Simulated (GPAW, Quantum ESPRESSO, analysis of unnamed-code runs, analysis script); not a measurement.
## Where V_O puts its levels in Li2O (Fm-3m) (GPAW)

The cell holds 80 atoms: 54 Li and 26 O. Cell: a = 9.719 Å, b = 9.719 Å, c = 9.719 Å, α = 60.0°, β = 60.0°, γ = 60.0°. It derives from Li2O (space group Fm-3m). Nearest the centre at fractional (0.667, 0.333, 0.667): Li31 at 2.16 Å, Li44 at 2.16 Å, Li40 at 2.16 Å, Li62 at 2.16 Å, Li34 at 2.16 Å, Li68 at 2.16 Å, Li71 at 2.17 Å, Li58 at 2.17 Å. The cell carries charge +1.

| Item | Value |
| --- | --- |
| method | GPAW plane-wave PAW DFT, PBEsol; relaxation of all atoms of a defect supercell at fixed charge in a uniform background (and 2 further levels or steps) |
| program | GPAW 26.7.0 and analysis script |
| settings of one run | k points one point (1/4, 1/4, 1/4), mode pw, nbands 113, convergence density: 1e-05, forces: 0.001, cutoff 550 eV, ecut scale 550, twin task dl-d279c38f435a5e88, cell from relaxed with Quantum ESPRESSO at this level in an earlier run |
| cost | 4 runs, 7.2 min in all on 4 MPI ranks of Arm Neoverse V2, shared host (the runs of this entry) |
| notes | The cell carries charge +1 in a uniform background. Of the steps between neighbouring charges, (0/−1) (5.56 eV) lies outside the gap. Where such a step puts a carrier into a host band, it costs more at these k-points than at the band edge (no band-filling term is applied), and its value means little; where the carrier stays bound, the too small gap or a large relaxation puts the step outside. What this leaves open: one k-point off the zone centre stands for the whole zone; PBEsol makes the gap too small and tends to spread out bound carriers. |
| gap of the host | 4.87 eV |
| level (plus 2/plus 1) | 1.19 eV above the valence top |
| level (plus 1/0) | 2.52 eV above the valence top |
| formation energy at charge plus 2, Fermi level at the valence top, the exchanged atoms from their elements | 2.84 eV |
| formation energy at charge plus 1, Fermi level at the valence top, the exchanged atoms from their elements | 4.03 eV |
| formation energy at charge 0, Fermi level at the valence top, the exchanged atoms from their elements | 6.55 eV |

With GPAW, V_O has (+2/+1) at 1.19 and (+1/0) at 2.52 eV above the valence top, in a gap of 4.87 eV (charges −1 to +2 were run). The largest correction, 0.927 eV at charge +2, is 1.294 eV from the point charge and -0.367 eV from the shift.

[Hosts, paths, dates, database ids (printed as entryN), source tags and the programs' standing remarks are cut or masked in the printed files.]

[This study's Quantum ESPRESSO runs used version 7.5.]
